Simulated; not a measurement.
# GaP: lattice thermal conductivity, RTA xx against temperature, fitted and tested on a withheld row

System: GaP, 1 Ga and 1 P in the cell, space group F-43m. Cell as run: a = 3.855, b = 3.855, c = 3.855 Å, angles 60.0, 60.0, 60.0°, 2 atoms. From the study “Heat carried by phonons in GaP (F-43m)”.

Method: DFT r2SCAN, scalar-relativistic, plane waves, PAW. Settings shared by all rows: cutoff 500 eV, 6×6×6 k-mesh, fixed occupations, third order supercell 3×3×3, pair cutoff 4.67 Å, distances inside cutoff 3, atoms in the supercell 54, q-mesh of the transport sums 19×19×19, isotopes natural, dipole term asked on, 6×6×6 q-mesh. The program's warnings: phonon interpolation lacks quadrupole term and rigid motions undeclared. A measured thermal conductivity near room temperature is 100 W/m/K (arXiv:1611.05714); the calculated 127 W/m/K differs by +27 %. Four-phonon, defect and boundary scattering, which are left out, would lower the calculated value; thermal expansion is left out too. The conductivities include the coherence part between close branches; the shares for grains, isotopes, branches and paths are of the relaxation-time populations alone. Cubic couplings among atoms farther apart than the pair cutoff are dropped, and neither the cutoff nor the q-mesh was shown to be converged here.

The table, with one value held back:

| temperature (K) | lattice thermal conductivity, RTA xx (W/m/K) |
| --- | --- |
| 100 | 480.2 |
| 150 | 270.6 |
| 200 | 191.3 |
| 300 | 124.1 |
| 400 | 93.1 |
| 500 | 74.9 |
| 600 | ? |
| 800 | 47.6 |

Q: Choose a law, fit it, and give the withheld lattice thermal conductivity, RTA xx (temperature = 600 K).

**Law.** When phonons scatter mainly on other phonons, their number grows with T and κ falls roughly as 1/T at high temperature, a straight line of ln κ against ln T. Only rows from 300 K up are used. In symbols, ln κ = c0 + c1 ln T, with lattice thermal conductivity, RTA xx in W/m/K.

**Fit.** Least squares on 4 rows: the means are 6.14863 for ln T and 4.38345 for ln κ; the sums about the means are Sxx = 0.514179 and Sxy = -0.501778. So c1 = Sxy/Sxx = -0.97588 and c0 = 4.38345 − c1 × 6.14863 = 10.384.

| temperature (K) | ln T | ln κ | computed | fit | computed − fit |
| --- | --- | --- | --- | --- | --- |
| 300 | 5.7038 | 4.8211 | 124.1 | 123.69 | 0.41 |
| 400 | 5.9915 | 4.5337 | 93.1 | 93.41 | -0.31 |
| 500 | 6.2146 | 4.3162 | 74.9 | 75.14 | -0.24 |
| 800 | 6.6846 | 3.8628 | 47.6 | 47.50 | 0.10 |

The exponent is c1 = -0.976, against −1 for the simple law.

**Prediction.** At temperature = 600 K, ln T = 6.3969, the fit gives ln κ = 4.1414, so the law predicts 62.89 W/m/K. The computed value is 62.8 W/m/K, 0.09 below the prediction (0.1 % of it). The row lies between fitted rows, so this is an interpolation.

Cost of the run (finite-displacement phonons and thermal conductivity, r2SCAN, GaP, 2 atoms in the unit cell, k-mesh 6×6×6, cutoff 500 eV, q-mesh 6×6×6, third-order supercell 3×3×3, dense mesh 19×19×19): 3.7 min of wall time on 1 × NVIDIA GB200 (shared by up to 2 runs) with 18 threads of Arm Neoverse V2, shared host.

[Hosts, paths, dates, database ids (printed as entryN), source tags and the programs' standing remarks are cut or masked in the printed files.]

[A step with changed settings may run another functional than the one named; its input shows which.]
